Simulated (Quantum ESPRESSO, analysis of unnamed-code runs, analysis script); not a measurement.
Entries from a set of simulations; values are calculated unless marked as measured.

## Te_N in AlN (P6_3mc): levels at two cutoffs (Quantum ESPRESSO)

The cell holds 72 atoms: 36 Al, 35 N and 1 Te. Cell: a = 9.345 Å, b = 9.345 Å, c = 9.978 Å, α = 90.0°, β = 90.0°, γ = 120.0°. It derives from AlN (space group P6_3mc). Nearest the centre at fractional (0.556, 0.444, 0.440): Te35 at 0.13 Å, Al34 at 2.32 Å, Al58 at 2.32 Å, Al26 at 2.48 Å, Al33 at 2.57 Å, Al37 at 3.09 Å, N59 at 3.16 Å, N3 at 3.16 Å.

```
method                                   : Quantum ESPRESSO plane-wave DFT, PBEsol, GBRV 1.5 PBEsol potentials; relaxation of all atoms of a defect supercell (and 2 further levels or steps)
program                                  : Quantum ESPRESSO 7.5 and analysis script
settings of one run                      : k points one point (1/4, 1/4, 1/4), cutoff 544.228 eV, 149 bands, valence N: 5.0, Al: 3.0, Te: 6.0 e, potential kinds N: us, Al: us, Te: us, pp set GBRV 1.5 PBEsol, ecut scale 0.9, cell from relaxed with Quantum ESPRESSO at this level in an earlier run
cost                                     : 4 runs, 50 min in all on 2 MPI ranks of Arm Neoverse V2, shared host (the runs of this entry)
notes                                    : The program’s warnings: negative rho and the system is metallic, specify occupations. Of the steps between neighbouring charges, (+1/0) (4.08 eV) lies outside the gap. Where such a step puts a carrier into a host band, it costs more at these k-points than at the band edge (no band-filling term is applied), and its value means little; where the carrier stays bound, the too small gap or a large relaxation puts the step outside. Keep in mind: one k-point off the zone centre stands for the whole zone; PBEsol makes the gap too small and tends to spread out bound carriers; spin–orbit coupling, which can matter with heavy atoms, is left out.
difference in the gap                    : 0.037 eV
largest difference in a level            : 0.012 eV
largest difference in a formation energy : 0.011 eV
```

The corrected levels differ by at most 0.012 eV, the gaps by 0.037 eV and the formation energies by 0.011 eV. The cutoff of 27 Ry gives no stable level inside the gap between charges 0 and +1, with (+1/0) at 4.06 (just past the conduction bottom) eV from the valence top, in a gap of 4.04 eV (charges 0 to +1 were run).

[Logs are printed without paths, hosts, clocks, repeated set-up lines and the standing remarks that a program may print on its own settings, such as how far it seeks lower states.]

[Hosts, paths, dates, database ids (printed as entryN), source tags and the programs' standing remarks are cut or masked in the printed files.]
